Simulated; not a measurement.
**The energy per atom of YAl3 (P6_3/mmc)**

Wanted: YAl3 (P6_3/mmc) at rest, in the settings of the defect cells.

Main program and level: unnamed code; plane-wave PAW DFT, PBEsol; relaxation of a reference phase for chemical potentials; PAW set soft_1.

## Step 1: The starting structure

The structure is hexagonal, space group P6_3/mmc (No. 194). The conventional cell has a = 6.266 Å, b = 6.266 Å, c = 4.595 Å, α = 90.00°, β = 90.00°, γ = 120.00°. Nearest to Y lie 12 Al at 3.07 to 3.14 Å. Nearest to Al lie 6 Al at 2.73 to 2.79 Å and 4 Y at 3.07 to 3.14 Å. Farther neighbours are not listed.

## Step 2: Reference phase

Lattice and positions are set free, within the symmetry that the program keeps.

Input file pbesol/input.yaml:

```yaml
crystal:
  lattice:
    - [6.2658482, 0.0, 0.0]
    - [-3.1329241, 5.4263837, 0.0]
    - [0.0, 0.0, 4.5946432]
  atoms:
    - { symbol: "Y", position: [0.33333333, 0.66666667, 0.75] }
    - { symbol: "Y", position: [0.66666667, 0.33333333, 0.25] }
    - { symbol: Al, position: [0.14520637, 0.29041275, 0.25] }
    - { symbol: Al, position: [0.70958725, 0.85479363, 0.25] }
    - { symbol: Al, position: [0.14520637, 0.85479363, 0.25] }
    - { symbol: Al, position: [0.85479363, 0.70958725, 0.75] }
    - { symbol: Al, position: [0.29041275, 0.14520637, 0.75] }
    - { symbol: Al, position: [0.85479363, 0.14520637, 0.75] }
basis:
  ecutwfc: 420
  xc_grid: 2
hamiltonian:
  xc: pbesol
  pseudopotentials: { kind: paw, paw: { folder: soft_1 }, xc_functional: pbe }
kpoints:
  mp_grid: { grid: [7, 7, 9] }
scf:
  occupations: { method: fermi_dirac, width: 0.05 }
  max_iter: 150
output:
  forces: true
  stress: true
relax:
  f_tol: 0.01
  max_steps: 60
  cell: {}
checkpoint:
  write: "../pbesol.run"
  compress: false
  write_wavefunctions: false
  write_every: 100000
```

The run is started by

```sh
> dft run input.yaml --threads 4 --pin off --max-ram 6594MiB --backend cpu --events-out ev --progress --plain --runs-dir out
```

Numbers of over 12 decimals in the logs are rounded to 6 here.

The log of the run:

```text
[... repeated set-up lines and file paths are left out, and long positions are rounded to six places ...]
Engine: dft, x86_64-unknown-linux-gnu
Pseudopotentials: kind: paw
Pseudopotential: Y, paw, valence charge 11, recommended cutoff 420 eV (normal), soft_1/Y.paw
Pseudopotential: Al, paw, valence charge 3, recommended cutoff 420 eV (normal), soft_1/Al.paw
Functional definition: PBEsol
  exchange = pbesol_x
  correlation = pbesol_c
Crystal: 8 atoms, lattice volume = 156.222 Å³
Basis set: ecut = 420 eV, 3063 PW (Γ), exchange–correlation on 90×90×64 points (8 copies of the dense FFT grid, shifted against one another)
Bands: 28, of which v1, the nominal top of the filled ones, is band 20 counted from 1 (19 counted from 0)
Symmetry: 24 space group operations
Space group: P63/mmc (ITA 194), of the structure as read, at distance tolerance 5.4e-5 Å
k-points: 40 of 441
Non-local potential: Y, projectors of the file, l = 0: 3, l = 1: 2, l = 2: 2, l = 3: 1
Non-local potential: Al, projectors of the file, l = 0: 2, l = 1: 2, l = 2: 1
PAW form: soft (Blöchl's): semilocal exchange-correlation on the pseudo side does not see the compensation charge
PAW frozen core: Y, regenerated for the run's functional, and the local potential with it (the file was generated under x = pbe(κ = 0.804, μ = 0.219515), c = pbe(β = 0.066725))
PAW frozen core: Al, regenerated for the run's functional, and the local potential with it (the file was generated under x = pbe(κ = 0.804, μ = 0.219515), c = pbe(β = 0.066725))
PAW one-centre angular grid: Y, 590 points (default); XC on 64 Gauss nodes
PAW one-centre angular grid: Al, 110 points (default); XC on 64 Gauss nodes
Initial density: superposition of atomic densities (chi_scale 0.1, normalization cell, long waves kept (reshape's long-wave potential 0.00 eV rms))
Initial wavefunctions: pseudopotential atomic-orbital guess
Functional: x = pbesol(κ = 0.804, μ = 0.123457), c = pbesol(β = 0.046)
SCF iter   1: F=—  HF=-10741.455885 eV  |F-HF|=—  |Δ(HF+E_count)|=         —  Δρ=2.05e-2  dr2=7.34e-1  ethr=3.10e-3  ⟨swp⟩=6.5  Hψ=5636  notcnv=0
preconditioner: auto → Kerker (q_TF=auto, 2.174 Å⁻¹)  [metal: Δε(μ)=0.009 eV  Ē_g=5.583 eV  σ=0.050 eV  W_gap=0.05  n_scr=26 (ndim 8)  ℏωp=14.6 eV  f_vac=0.000  D(μ)=3.24/eV (n_scr^D=20)]
SCF iter   2: F=—  HF=-10741.245864 eV  |F-HF|=—  |Δ(HF+E_count)|=   2.10e-1  Δρ=1.35e-2  dr2=3.25e-1  ethr=1.83e-3  ⟨swp⟩=1.0  Hψ=1440  notcnv=0  defer=2
SCF iter   3: F=—  HF=-10741.068908 eV  |F-HF|=—  |Δ(HF+E_count)|=   1.77e-1  Δρ=9.36e-4  dr2=1.07e-3  ethr=8.13e-4  ⟨swp⟩=2.9  Hψ=1756  notcnv=0  defer=11
SCF iter   4: F=—  HF=-10741.068268 eV  |F-HF|=—  |Δ(HF+E_count)|=   6.40e-4  Δρ=1.90e-4  dr2=6.20e-5  ethr=2.69e-6  ⟨swp⟩=2.0  Hψ=1468  notcnv=0  defer=60
SCF iter   5: F=—  HF=-10741.068281 eV  |F-HF|=—  |Δ(HF+E_count)|=   1.23e-5  Δρ=3.18e-5  dr2=1.78e-6  ethr=1.55e-7  ⟨swp⟩=3.0  Hψ=1921  notcnv=0  defer=60
SCF iter   6: F=-10741.068280 eV  HF=-10741.068280 eV  |F-HF|=3.16e-8  |Δ(HF+E_count)|=   5.89e-7  Δρ=4.48e-6  dr2=5.67e-8  ethr=2.50e-10  ⟨swp⟩=4.2  Hψ=3615  notcnv=0
SCF 1 converged in 6 iterations: F = -10741.068280 eV  dr2 = 5.67e-8
  greatest PAW one-centre occupation: 0.992 electrons in one spin orbital (limit 2), on the Y atom at site 1 (counted from 0), in its partial waves of l = 0
relax step   1: F+E_penalty+E_count = -10741.06828015 eV  Δ(F+E_penalty+E_count) = +0.000e0 eV  max|allowed force component| = 2.182e-1 eV/Å  Δτ_max = 0.0000 Å  P = -1.033 GPa  Ω = 156.222 Å³  (6 SCF iters, dr2 threshold 1.00e-7 eV, accepted)
[... the SCF cycles and remarks between the steps are left out from here to the last step ...]
relax step   2: F+E_penalty+E_count = -10741.07568584 eV  Δ(F+E_penalty+E_count) = -7.406e-3 eV  max|allowed force component| = 1.245e-1 eV/Å  Δτ_max = 0.0458 Å  P = +1.547 GPa  Ω = 150.170 Å³  energy of the carried Pulay correction = +7.830e-4 eV  (5 SCF iters, dr2 threshold 8.00e-7 eV, accepted)
relax step   3: F+E_penalty+E_count = -10741.09724041 eV  Δ(F+E_penalty+E_count) = -2.155e-2 eV  max|allowed force component| = 3.780e-3 eV/Å  Δτ_max = 0.0193 Å  P = -0.051 GPa  Ω = 153.507 Å³  energy of the carried Pulay correction = +3.475e-4 eV  (5 SCF iters, dr2 threshold 8.00e-7 eV, accepted)
relax step   4: F+E_penalty+E_count = -10741.09735889 eV  Δ(F+E_penalty+E_count) = -1.185e-4 eV  max|allowed force component| = 8.185e-4 eV/Å  Δτ_max = 0.0001 Å  P = -0.010 GPa  Ω = 153.443 Å³  energy of the carried Pulay correction = +3.557e-4 eV  (3 SCF iters, dr2 threshold 7.82e-8 eV, accepted)
Initial wavefunctions: pseudopotential atomic-orbital guess (no wavefunctions were taken with the density)
iter 1 solved again at ethr=3.83e-7 eV; its pass at ethr=3.10e-3 eV (dr2=1.53e-4 eV) is discarded
SCF iter   1: F=—  HF=-10741.096995 eV  |F-HF|=—  |Δ(HF+E_count)|=         —  Δρ=1.02e-5  dr2=7.11e-8  ethr=3.83e-7  ⟨swp⟩=3.0  Hψ=8197  notcnv=0
eigensolver tolerance schedule: the retry pair's looser diagonalisation over-reported the residual by 2155.76 of it (diagonalisation noise at 0.36 of the residual, at the tolerance the schedule requests for it); [...]
SCF iter   2: F=—  HF=-10741.097032 eV  |F-HF|=—  |Δ(HF+E_count)|=   3.62e-5  Δρ=5.70e-6  dr2=3.11e-8  ethr=1.78e-10  ⟨swp⟩=2.4  Hψ=1805  notcnv=0
SCF iter   3: F=—  HF=-10741.097032 eV  |F-HF|=—  |Δ(HF+E_count)|=   2.68e-9  Δρ=8.23e-7  dr2=7.21e-10  ethr=7.78e-11  ⟨swp⟩=2.3  Hψ=1569  notcnv=0
SCF iter   4: F=—  HF=-10741.097032 eV  |F-HF|=—  |Δ(HF+E_count)|=  1.82e-12  Δρ=3.60e-7  dr2=1.10e-10  ethr=1.00e-12  ⟨swp⟩=4.0  Hψ=3639  notcnv=0
SCF iter   5: F=-10741.097032 eV  HF=-10741.097032 eV  |F-HF|=5.46e-12  |Δ(HF+E_count)|=  1.82e-11  Δρ=3.03e-8  dr2=1.52e-12  ethr=1.00e-12  ⟨swp⟩=4.0  Hψ=3265  notcnv=0
SCF 5 converged in 5 iterations: F = -10741.097032 eV  dr2 = 1.52e-12
relax step   5: F+E_penalty+E_count = -10741.09703159 eV  Δ(F+E_penalty+E_count) = +3.273e-4 eV  max|allowed force component| = 8.407e-4 eV/Å  Δτ_max = 0.0000 Å  P = -0.014 GPa  Ω = 153.443 Å³  stress off target by 4.87e-2 GPa  SCF on the basis re-selected at this cell (its energy is not comparable with the rows above)  (5 SCF iters)
basis re-selected at this cell: Δ(F+E_penalty+E_count) = +3.273e-4 eV, ΔP = -0.004 GPa vs the last step (what re-selecting the basis moved, of the pressure what is left beyond the Pulay correction that the steps carried, after the strain that the cell walked [...]
SCF converged after 5 iterations
Free energy (F): -10741.097032 eV
Harris-Foulkes:  -10741.097032 eV  (|F-HF|=5.46e-12)
Internal energy: -10741.072012 eV  (E = F + TS)
E sigma→0 (E₀):  -10741.084522 eV
Entropy (-TS):   -0.025019 eV (-3.127 meV/atom)
Fermi energy:    8.883421 eV
--- Per-component energies (eV) ---
  E_band       = -162.242609
  E_kinetic    = 771.459271
  E_local      = -1329.773899  (includes V_loc(G=0)·N_el)
  E_nonlocal   = 118.364160
  E_hartree    = 483.423280
  E_xc         = -581.151632
  E_vxc        = -588.899392  (∫ρ·V_xc dr)
  E_paw        = -8268.715308  (= ΣΔE_a)
  E_vpaw       = -100.239329  (= ΣTr[D̂ρ^β])
  E_aug_tail   = 0.000029  (compensation charges beyond the density's cutoff)
  E_ewald      = -1935.090294
  E_core_change = 0.412381  (= ΣΔE_core)
  E_smearing   = -0.025019  (= −TS)
  E_closure    = 0.000000  (closes the sum)
  Σ components = -10741.097032   (vs F -10741.097032, Δ=0.00e0)
--- Forces (eV/Å), atoms counted from 1 ---
  atom   1  Y     -0.00000000    -0.00000000     0.00000000
  atom   2  Y      0.00000000     0.00000000    -0.00000000
  atom   3  Al    -0.00000000    -0.00084065     0.00000000
  atom   4  Al     0.00072803     0.00042033    -0.00000000
  atom   5  Al    -0.00072803     0.00042033     0.00000000
  atom   6  Al     0.00000000     0.00084065    -0.00000000
  atom   7  Al    -0.00072803    -0.00042033     0.00000000
  atom   8  Al     0.00072803    -0.00042033     0.00000000
  max |Σ_I F_I| component: 2.28e-18 eV/Å
--- Stress (GPa, compression-positive) ---
        0.003687       0.000000      -0.000000
        0.000000       0.003687      -0.000000
       -0.000000      -0.000000      -0.048682
  P = ⅓ Tr σ = -0.0138 GPa (-0.138 kbar)
--- Relaxed structure (4 steps of the walk, 4 accepted, 1 SCFs on fresh bases) ---
  F+E_penalty+E_count = -10741.09703159 eV   max|allowed force component| = 8.407e-4 eV/Å   (the final SCF, on the basis selected at the relaxed cell)
  cell:  # Å, volume = 153.4434 Å³
    - [6.237117, 0, 0]
    - [-3.118559, 5.401502, -1.3355698101581218e-18]
    - [0, -1.1308575058003394e-18, 4.554596]
  atoms:
    - { symbol: Y, position: [0.333333, 0.666667, 0.750000] }
    - { symbol: Y, position: [0.666667, 0.333333, 0.25] }
    - { symbol: Al, position: [0.147653, 0.295305, 0.25] }
    - { symbol: Al, position: [0.704695, 0.852347, 0.25] }
    - { symbol: Al, position: [0.147653, 0.852347, 0.25] }
    - { symbol: Al, position: [0.852347, 0.704695, 0.750000] }
    - { symbol: Al, position: [0.295305, 0.147653, 0.750000] }
    - { symbol: Al, position: [0.852347, 0.147653, 0.750000] }
```

It took 6.5 s on 4 threads of AMD EPYC 9R14 (Zen 4), shared host; peak memory 0.62 GiB; 21 s of CPU time.

Relaxation path:

```csv
step,energy less that of the first step (eV),largest force component (eV/Å),pressure (GPa),volume (Å³)
1,0.0000,0.2182,-1.03,156.22
2,-0.0074,0.1245,1.55,150.17
3,-0.0290,0.0038,-0.05,153.51
4,-0.0291,0.0008,-0.01,153.44
5*,-0.0288,0.0008,-0.01,153.44
```

Relaxation steps marked * repeat the geometry before them on a plane-wave basis chosen anew for their cell, so energy and pressure can jump there.

The run keeps the 24 symmetry operations that it works with, so distortions that break them were not tested.

```
conventional cell, symmetrised  before  after  change
                         a (Å)   6.266  6.237  -0.5 %
                         b (Å)   6.266  6.237  -0.5 %
                         c (Å)   4.595  4.555  -0.9 %
              volume (Å³/atom)   19.53  19.18  -1.8 %
```

The atoms that moved most (Å, as changes of fractional coordinates times the final cell):

```csv
atom,dx,dy,dz,length
Al5,0.023,-0.013,0.000,0.026
Al8,-0.023,0.013,0.000,0.026
Al4,-0.023,-0.013,0.000,0.026
Al3,0.000,0.026,0.000,0.026
Al6,0.000,-0.026,0.000,0.026
Al7,0.023,0.013,0.000,0.026
```

Final coordinates:

```
Y Al
1.0
     6.23712    0.00000    0.00000
    -3.11856    5.40150    0.00000
     0.00000    0.00000    4.55460
Y Al
2 6
Direct
  0.33333 0.66667 0.75000
  0.66667 0.33333 0.25000
  0.14765 0.29531 0.25000
  0.70469 0.85235 0.25000
  0.14765 0.85235 0.25000
  0.85235 0.70469 0.75000
  0.29531 0.14765 0.75000
  0.85235 0.14765 0.75000
```

Numbers from this step:

| Quantity | Value |
| --- | --- |
| energy per atom on the program's zero | -1342.6356 eV |

The relaxation ends with a largest force component of 8.4e-4 eV/Å and a pressure of -0.01 GPa.

## Step 3: What came out

```
formation energy from Y (hcp) and Al (fcc) : -0.447 eV/atom
volume per atom, start and end             : 19.53 and 19.18 Å³
cell vectors at the end, lengths           : 6.237, 6.237, 4.555 Å
```

In words: The cell shrank by 1.8 % in volume. From the first step to the last the energy fell by 0.029 eV, across changes of basis, and the largest move was 0.026 Å (Al5 and 5 other atoms alike). The energy per atom is on the program's own zero and has a meaning only in differences between runs alike.

[Logs are printed without paths, hosts, clocks, repeated set-up lines and the standing remarks that a program may print on its own settings, such as how far it seeks lower states.]

[Elemental Th, Pa, Ac and Ra were run at their measured lattice, without relaxation.]

[Hosts, paths, dates, database ids (printed as entryN), source tags and the programs' standing remarks are cut or masked in the printed files.]
